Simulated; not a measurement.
## BaSi2 (P-3m1): coupling and resistivity by level of theory

How much do the functional and the lattice constant change phonon scattering in BaSi2 (P-3m1)? The first relaxation steps of the session are not shown, so no cell shown is the starting entry, unless a step says so.

Calculated with an electronic-structure code; DFT PBEsol, scalar-relativistic, plane waves, PAW, in the first sound run; inputs show where later runs differ.

**1. The cell after earlier relaxation steps**

The structure is trigonal, space group P-3m1 (No. 164). Conventional cell: a = 4.032 Å, b = 4.032 Å, c = 5.213 Å, α = 90.00°, β = 90.00°, γ = 120.00°. Nearest to Ba lie 12 Si at 3.26 to 3.74 Å. Nearest to Si lie 3 Si at 2.41 Å and 6 Ba at 3.26 to 3.74 Å. Farther neighbours are not listed.

**2. Tight relaxation**

Phonons are second derivatives about the minimum, so the remaining forces must be small: the thresholds are tightened. Earlier relaxation steps are not shown.

File input.yaml:

```yaml
crystal:
  lattice:
    - [4.0322255799, 0.0, 0.0]
    - [-2.0161127899, 3.4920097859, 0.0]
    - [0.0, 0.0, 5.2134441383]
  atoms:
    - { symbol: Ba, position: [0.0, 0.0, 0.0] }
    - { symbol: Si, position: [0.3333333333, 0.6666666667, 0.4390265006] }
    - { symbol: Si, position: [0.6666666667, 0.3333333333, 0.5609734994] }
kpoints:
  mp_grid: { grid: [9, 9, 6] }
hamiltonian:
  xc: pbesol
scf:
  occupations: { method: methfessel_paxton, width: 0.2 }
output:
  forces: true
  stress: true
  eigenvalues: true
relax:
  adjacent_minimum: "off"
  f_tol: 0.001
  max_steps: 60
  cell: { stress_tol: 0.01 }
```

On the command line:

```sh
$ dft run input.yaml --threads 16 --pin off --max-ram 122880MiB --backend cuda --events-out ev --progress --plain --runs-dir out
```

Numbers of over 12 decimals in the logs are rounded to 6 here.

The program printed:

```text
[the first part of the log is left out]
  E_paw        = -6138.126955  (= ΣΔE_a)
  E_vpaw       = -41.651136  (= ΣTr[D̂ρ^β])
  E_aug_tail   = 0.000011  (compensation charges beyond the density's cutoff)
  E_ewald      = -862.004493
  E_core_change = 0.214554  (= ΣΔE_core)
  E_smearing   = -0.002491  (= −TS)
  E_closure    = -0.000000  (closes the sum)
  Σ components = -7106.894615   (vs F -7106.894615, Δ=0.00e0)
--- Forces (eV/Å), atoms counted from 1 ---
  atom   1  Ba     0.00000000     0.00000000     0.00000000
  atom   2  Si    -0.00000000    -0.00000000    -0.00028351
  atom   3  Si     0.00000000     0.00000000     0.00028351
  max |Σ_I F_I| component: 4.63e-18 eV/Å
--- Stress (GPa, compression-positive) ---
       -0.002547      -0.000000       0.000000
       -0.000000      -0.002547      -0.000000
        0.000000      -0.000000       0.001157
  P = ⅓ Tr σ = -0.0013 GPa (-0.013 kbar)
--- Band table (eV; the first three rows and the last of 62) ---
  k-point 0: bands = ["-18.5478", "-4.0984", "-3.3701", "-3.3701", "-2.0197", "6.2955", "7.1655", "7.1655", "7.9708", "9.3050", "11.0015", "11.0015", "12.5897"]
  k-point 1: bands = ["-18.5466", "-4.2842", "-3.3676", "-3.3676", "-1.6971", "5.6822", "7.2148", "7.2148", "8.5387", "9.3782", "10.5992", "10.5992", "12.1897"]
  k-point 2: bands = ["-18.5442", "-4.5665", "-3.3627", "-3.3627", "-1.1015", "4.7975", "7.3236", "7.3236", "9.2800", "9.7490", "10.0727", "10.0727", "11.5887"]
  k-point 61: bands = ["-18.4233", "-4.0924", "-4.0924", "-3.9336", "0.8228", "0.8228", "4.9839", "7.7309", "7.7309", "11.0436", "12.4009", "12.4009", "13.2318"]
--- Relaxed structure (2 steps of the walk, 2 accepted, 1 SCFs on fresh bases) ---
  F+E_penalty+E_count = -7106.89461505 eV   max|allowed force component| = 2.835e-4 eV/Å   (the final SCF, on the basis selected at the relaxed cell)
  cell:  # Å, volume = 73.4163 Å³
    - [4.032108, -2.8866655292247784e-11, 0]
    - [-2.016054, 3.491908, 0]
    - [0, 0, 5.214317]
  atoms:
    - { symbol: Ba, position: [0, 0, 0] }
    - { symbol: Si, position: [0.333333, 0.666667, 0.439030] }
    - { symbol: Si, position: [0.666667, 0.333333, 0.560970] }
```

Wall time 2.5 s (1 × NVIDIA GB200 with 16 threads of Arm Neoverse V2, shared host); peak memory 1.1 GiB.

Little changed from the start: no atom moved by 0.005 Å and no cell edge by 0.1 %.

Numbers from this step:

```
pressure          : -0.001312 GPa
volume per atom   : 24.47 Å³/atom
metallic on mesh  : yes
gap on the k-mesh : 0 eV
```

The largest force is now 2.8e-4 eV/Å and the largest stress component 0.0025 GPa.

**3. Relaxing tightly for phonons (LDA, PAW)**

The cell is relaxed at this level, with tight thresholds.

This step: DFT LDA, scalar-relativistic, plane waves, PAW.

input.yaml, as its differences from that of step 2:

```diff
@@ -12,3 +12,3 @@
 hamiltonian:
-  xc: pbesol
+  xc: lda
 scf:
```

Total energies of two functionals don't compare.

The program printed:

```text
[the first part of the log is left out]
  E_paw        = -6029.860046  (= ΣΔE_a)
  E_vpaw       = -44.251124  (= ΣTr[D̂ρ^β])
  E_aug_tail   = 0.000009  (compensation charges beyond the density's cutoff)
  E_ewald      = -868.894650
  E_core_change = 0.451177  (= ΣΔE_core)
  E_smearing   = -0.002326  (= −TS)
  E_closure    = 0.000000  (closes the sum)
  Σ components = -6998.242577   (vs F -6998.242577, Δ=0.00e0)
--- Forces (eV/Å), atoms counted from 1 ---
  atom   1  Ba     0.00000000     0.00000000     0.00000000
  atom   2  Si     0.00000000     0.00000000    -0.00009745
  atom   3  Si    -0.00000000     0.00000000     0.00009745
  max |Σ_I F_I| component: 1.39e-17 eV/Å
--- Stress (GPa, compression-positive) ---
       -0.004877       0.000000      -0.000000
        0.000000      -0.004877      -0.000000
       -0.000000      -0.000000      -0.004983
  P = ⅓ Tr σ = -0.0049 GPa (-0.049 kbar)
--- Band table (eV; the first three rows and the last of 62) ---
[...]
--- Relaxed structure (6 steps of the walk, 6 accepted, 1 SCFs on fresh bases) ---
[...]
cell:  # Å, volume = 71.6886 Å³
    - [4.002854, -2.8657220253703938e-11, 2.1098188245159473e-18]
    - [-2.001427, 3.466574, 0]
    - [2.7278787770589925e-18, 1.5749415462516692e-18, 5.166305]
  atoms:
    - { symbol: Ba, position: [0, 0, -1.1091346590077565e-19] }
    - { symbol: Si, position: [0.333333, 0.666667, 0.439633] }
    - { symbol: Si, position: [0.666667, 0.333333, 0.560367] }
```

Elapsed: 4.2 s, on 1 × NVIDIA GB200 with 16 threads; peak memory 1.1 GiB; 11 s of CPU time.

The steps of the relaxation:

```
step  energy less that of the first step (eV)  largest force component (eV/Å)  pressure (GPa)  volume (Å³)
   1                                   0.0000                          0.0203           -1.38        73.41
   2                                  -0.0067                          0.0650            0.14        71.63
   3                                  -0.0073                          0.0335           -0.09        71.88
   4                                  -0.0077                          0.0020            0.01        71.65
   5                                  -0.0077                          0.0007            0.01        71.68
   6                                  -0.0077                          0.0000            0.00        71.69
   7                                  -0.0075                          0.0001            0.00        71.69
```

The log counts 1 steps on a newly chosen plane-wave basis, not all of them marked here; energy and pressure can jump at such steps.

```
conventional cell, symmetrised  before  after  change
                         a (Å)   4.032  4.003  -0.7 %
                         b (Å)   4.032  4.003  -0.7 %
                         c (Å)   5.213  5.166  -0.9 %
              volume (Å³/atom)   24.47  23.90  -2.3 %
```

The relaxed structure:

```xyz
3
Lattice="4.0029 0.0000 0.0000 -2.0014 3.4666 0.0000 0.0000 0.0000 5.1663" Properties=species:S:1:pos:R:3 pbc="T T T"
Ba    0.0000    0.0000    0.0000
Si    0.0000    2.3110    2.2713
Si    2.0014    1.1555    2.8950
```

Numbers from this step:

| Item | Value |
| --- | --- |
| pressure | -0.004912 GPa |
| volume per atom | 23.90 Å³/atom |

The largest force is now 9.7e-5 eV/Å and the largest stress component 0.0050 GPa, small enough for phonons.

**4. Coupling and resistivity: LDA at its own relaxed cell**

The functional sets the lattice constant, the bands and the force constants.

File input.yaml:

```yaml
crystal:
  lattice:
    - [4.0028543168, 0.0, 0.0]
    - [-2.0014271584, 3.466573526, 0.0]
    - [0.0, 0.0, 5.1663046792]
  atoms:
    - { symbol: Ba, position: [0.0, 0.0, 0.0] }
    - { symbol: Si, position: [0.3333333333, 0.6666666667, 0.4396328294] }
    - { symbol: Si, position: [0.6666666667, 0.3333333333, 0.5603671706] }
kpoints:
  mp_grid: { grid: [9, 9, 6] }
hamiltonian:
  xc: lda
scf:
  occupations: { method: methfessel_paxton, width: 0.2 }
output:
  eigenvalues: true
phonons:
  method: dfpt
  qmesh: [3, 3, 3]
  temperatures: { t_max: 1000, t_step: 50 }
  qpath:
    path:
      - [[0.0, 0.0, 0.0], [0.5, 0.0, 0.0], [0.33333333, 0.33333333, 0.0], [0.0, 0.0, 0.0], [0.0, 0.0, 0.5], [0.5, 0.0, 0.5], [0.33333333, 0.33333333, 0.5], [0.0, 0.0, 0.5]]
      - [[0.5, 0.0, 0.5], [0.5, 0.0, 0.0]]
    npoints: 6
  electrical_resistivity:
    mesh: [18, 18, 12]
    temperatures: [20.0, 50.0, 80.0, 100.0, 150.0, 200.0, 273.0, 300.0, 400.0, 500.0, 600.0, 800.0]
  superconductivity: { mesh: [18, 18, 12] }
```

The program printed:

```text
Warning: phonons: the dynamical matrix that this run interpolates holds no multipole term above the dipole-dipole one, and a site of this crystal is no centre of inversion, so its interpolated transverse optical and acoustic branches and sound speeds can stay off near Gamma, and the density of states and the thermodynamics with them. What a run solves at a wave vector of phonons.qpoints, Gamma apart, where the deck admits one, is free of this, and under fd what a larger phonons.supercell samples
[...]
Crystal: 3 atoms, lattice volume = 71.689 Å³
Basis set: ecut = 420 eV, 1409 PW (Γ), exchange–correlation on 54×54×72 points (8 copies of the dense FFT grid, shifted against one another)
Bands: 13, of which v1, the nominal top of the filled ones, is band 9 counted from 1 (8 counted from 0)
Symmetry: 12 space group operations
k-points: 62 of 486
[...]
SCF iter   1: F=—  HF=-6998.247243 eV  |F-HF|=—  |Δ(HF+E_count)|=         —  Δρ=4.22e-3  dr2=1.86e-2  ethr=1.77e-3  ⟨swp⟩=6.4  Hψ=5546  notcnv=0
[...]
SCF iter   2: F=—  HF=-6998.244512 eV  |F-HF|=—  |Δ(HF+E_count)|=   2.73e-3  S|Δr|=    0.00e0  Δρ=2.55e-3  dr2=7.95e-3  ethr=1.03e-4  ⟨swp⟩=1.0  Hψ=1303  notcnv=0
[...]
SCF iter   8: F=-6998.242577 eV  HF=-6998.242577 eV  |F-HF|=5.46e-12  |Δ(HF+E_count)|=  2.31e-10  S|Δr|=    0.00e0  Δρ=1.15e-7  dr2=8.07e-12  ethr=1.00e-12  ⟨swp⟩=4.8  Hψ=4956  notcnv=0
SCF 1 converged in 8 iterations: F = -6998.242577 eV  dr2 = 8.07e-12
[...]
iter 1 solved again at ethr=2.51e-8 eV; its pass at ethr=3.10e-3 eV (dr2=4.51e-6 eV) is discarded
SCF iter   1: F=—  HF=-6998.242579 eV  |F-HF|=—  |Δ(HF+E_count)|=         —  Δρ=1.71e-7  dr2=3.80e-11  ethr=2.51e-8  ⟨swp⟩=3.5  Hψ=8291  notcnv=0
eigensolver tolerance schedule: the retry pair's looser diagonalisation over-reported the residual by 118802.61 of it (diagonalisation noise at 24.21 of the residual, at the tolerance the schedule requests for it); recorded, not acted on — ethr = c·dr2/N_el stays at c = 1.0e-1
[...]
SCF iter   2: F=—  HF=-6998.242577 eV  |F-HF|=—  |Δ(HF+E_count)|=   2.17e-6  S|Δr|=    0.00e0  Δρ=1.41e-7  dr2=3.47e-11  ethr=1.00e-12  ⟨swp⟩=3.1  Hψ=1875  notcnv=0
SCF iter   3: F=-6998.242577 eV  HF=-6998.242577 eV  |F-HF|=3.64e-12  |Δ(HF+E_count)|=  8.19e-12  S|Δr|=    0.00e0  Δρ=8.52e-8  dr2=5.71e-12  ethr=1.00e-12  ⟨swp⟩=2.5  Hψ=3335  notcnv=0
SCF 2 converged in 3 iterations: F = -6998.242577 eV  dr2 = 5.71e-12
[...]
SCF 3 converged in 8 iterations: F = -6998.242577 eV  dr2 = 7.85e-12
[...]
SCF converged after 8 iterations
[...]
mean free path at 50 K (of a tensor a third of its trace): 240 nm by what each carries, 199 by the Fermi surface alone
[...]
Hall coefficient in a weak field at 80 K (a third of the trace): -1.728e-10 m³/C (as a tensor it moves by 22.2 % between the two finest meshes); by each state's relaxation time: -1.621e-10 m³/C; by a constant relaxation time: -2.184e-10 m³/C
[...]
the resistivity times a path that all electrons share, by the Fermi surface of the deck's mesh alone (a third of the trace): 2.102e-15 Ω·m²
  not converged in the mesh (λ; λ_tr; the resistivity at 20 K by 22.55 %; the resistivity at 50 K by 19.35 %; the resistivity at 80 K by 16.04 %; the resistivity at 100 K by 15.29 %; the resistivity at 150 K by 15.00 %; the resistivity at 200 K by 15.11 %; the resistivity at 273 K by 15.11 %; the resistivity at 300 K by 15.07 %; the resistivity at 400 K by 14.75 %; the resistivity at 500 K by 14.33 %; the resistivity [...]
  vibrations of 27 cells: unjudged by the run; compare a larger repeat
  the changes of the potential over all sites missed a rigid shift's by 0.00 % (the site terms' by 0.00 %)
  at the force constants' own smearing the fine mesh and the k-points of their solves give squared frequencies that differ by 16.9 % of the larger at the most, at (0, 0, 0)
--- Superconductivity: potentials and phonons of a 3×3×3 supercell ---
           mesh         λ    ħω_log (meV)  μ* declared at (meV)
       18×18×12    0.3891          20.032               25.937
          9×9×6    0.3653          20.270               26.134
  λ by the species' shares of the modes' patterns: Ba 0.1147, Si 0.2744
  with the Fermi level up to 52.4 meV (the hardest mode) off, states and modes as they are: density of states 0.4777 to 0.6437 /eV of one spin and cell, λ 0.3729 to 0.4962
  transition temperature on the deck's mesh (K), isotropic and anisotropic, restricted to the Fermi surface (FSR) and over the full bandwidth (FBW), and the last with the density of states resolved in a narrower window:
        μ*   McMillan   Allen–Dynes      iso. FSR      iso. FBW    aniso. FSR    aniso. FBW  narrow window
      0.08      1.325         1.348         1.184         1.185         1.206         1.209          1.209
      0.10      0.831         0.844         0.718         0.719         0.737         0.739          0.739
      0.12      0.473         0.480         0.399         0.400         0.414         0.415          0.415
      0.13      0.341         0.345         0.285         0.286         0.298         0.299          0.299
      0.14      0.236         0.239         0.198         0.199         0.208         0.209          0.209
      0.16      0.099         0.100    none_found    none_found    none_found    none_found     none_found
      0.20      0.007         0.007    none_found    none_found    none_found    none_found     none_found
  none_found: no transition down to 0.1 K
  isotope coefficients −∂ln Tc/∂ln M under μ* = 0.13, the force constants as they are, of the isotropic transitions restricted to the Fermi surface and over the full bandwidth: Ba 0.178 and 0.179, Si 0.025 and 0.026
  gaps at the Fermi level over the full bandwidth under μ* = 0.1, 0.185 K: 0.075 to 0.132 meV
[...]
not converged in the mesh (λ, the transition temperature): between neighbouring meshes, the two finest first, λ moves by 6.11 % and the anisotropic transition temperature over the full bandwidth at μ* = 0.13 by 39.96 %; converged means that the two finest part by at most 2.00 % and 5.00 %
  vibrations of 27 cells: unjudged by the run; compare a larger repeat
[...]
```

Run time: 49 s. Hardware: 1 × NVIDIA GB200 with 16 threads; peak memory 4.9 GiB.

In the SCF lines HF is the Harris–Foulkes energy and dr2 the Hartree energy of the density residual, in eV; the loop may stop once dr2 is under the threshold and the program's other checks hold. Hψ counts applications of the Hamiltonian.

Numbers from this step:

| Quantity | Value |
| --- | --- |
| zero-point energy | 0.1121 eV/cell |
| share of imaginary modes in the plain interpolation between solved wavevectors | 0 |
| highest frequency, solved or plainly interpolated | 425.1 cm⁻¹ |
| Debye temperature (second moment) | 430 K |
| resistivity at 300 K | 27.45 μΩ cm, mean of the axes |
| coupling constant λ | 0.3891 |
| density of states at the Fermi level | 0.5009 states/eV a spin and cell |
| log mean phonon energy ħω_log | 20.03 meV |
| transport coupling constant λ_tr | 0.3736, 0.3736, 0.4174 (xx, yy, zz) |
| Drude plasma energy | 4.395, 4.395, 3.443 eV (xx, yy, zz) |
| resistivity times mean free path | 18.65, 18.65, 25.77 × 10⁻¹⁶ Ω m² (xx, yy, zz) |
| second-moment phonon energy ħω₂ | 25.94 meV |

Solved on the 3×3×3 mesh alone; all other wavevectors are interpolated. Phonon branches along the path, in cm⁻¹:

```
    point  branch 1  branch 2  branch 3  branch 4  branch 5  branch 6  branch 7  branch 8  branch 9
        Γ         0         0         0       147       147       174       186       416       416
  halfway        68        69        92       160       169       179       230       401       402
        M        90        93        98       167       176       183       328       337       384
  halfway        84        88        95       177       182       188       319       332       380
        K        82        82        90       180       180       208       318       318       374
  halfway        61        87        94       167       172       181       240       394       398
        Γ         0         0         0       147       147       174       186       416       416
  halfway        54        54        62       140       140       172       197       420       420
        A        84        84        86       129       129       173       205       425       425
  halfway        77        78        85       156       175       176       234       400       403
        L        78        78       103       173       177       181       327       334       384
  halfway        84        91       103       178       182       189       321       332       382
        H        90       102       102       182       182       204       322       322       380
  halfway        77        83        88       164       177       177       246       392       398
        A        84        84        86       129       129       173       205       425       425
jump to L        78        78       103       173       177       181       327       334       384
  halfway        85        86        99       171       176       182       327       336       384
        M        90        93        98       167       176       183       328       337       384
```

The phonon branches as a text plot (rows in cm⁻¹):

```
    416 |***                ************                ****
    399 |   ***           ***           ***           **
    381 |     ************                ************      *****
    363 |      **       **                 **       **
    345 |        *     *                           *           **
    328 |        *****                       ******         *****
    310 |          ****                         ** *
    292 |      **      *                   **
    275 |               **                *         **
    257 |     *
    239 |   **            **            **            **
    221 |                              *                *
    204 |  *        ****    *     *****         ****     ***
    186 |*************************        **************    *****
    168 |** *******     ***********************     *************
    151 |***                ******    ****              ***
    133 |                         *****                  ***
    115 |
     97 |   ****************              ************      *****
     80 |  *  *   ***********      **************  ************
     62 |   **            ***     **
     44 | **                ***  *
     27 | *                  ** *
      9 |*                     *
         Γ       M   K         Γ     A       L   H        A|L   M
```

The Eliashberg function α²F has structure finer than the step of the table below, so its rows give means over 2 meV, whole bins alone (the curve runs from 0.205 to 52.2 meV). Peaks (meV: height): α²F 10.4: 0.176, 21.9: 1.21, 26.0: 0.245, 47.7: 0.458; α²F tr 10.4: 0.205, 21.9: 1.12, 47.7: 0.504.

Eliashberg function α²F against phonon energy; means over each step:

```
phonon energy (meV)      α²F   α²F tr
                  2   4.4e-4   2.3e-4
                  4  0.00265  0.00199
                  6  0.00790  0.00783
                  8   0.0281   0.0332
                 10    0.141    0.164
                 12   0.0907   0.0935
                 14   6.2e-4   5.8e-4
                 16  0.00417  0.00477
                 18   0.0484   0.0555
                 20    0.112    0.121
                 22    0.716    0.652
                 24   0.0572   0.0553
                 26    0.120   0.0906
                 28   0.0555   0.0460
                 30   0.0367   0.0327
                 32   0.0346   0.0332
                 34   0.0373   0.0366
                 36   0.0419   0.0408
                 38   0.0529   0.0511
                 40   0.0441   0.0424
                 42   0.0565   0.0589
                 44   0.0512   0.0563
                 46   0.0540   0.0620
                 48    0.277    0.300
                 50   0.0917    0.101
```

(Part 1 of 3 ends here.)

[Logs are printed without paths, hosts, clocks, repeated set-up lines and the standing remarks that a program may print on its own settings, such as how far it seeks lower states.]

[Hosts, paths, dates, database ids (printed as entryN), source tags and the programs' standing remarks are cut or masked in the printed files.]
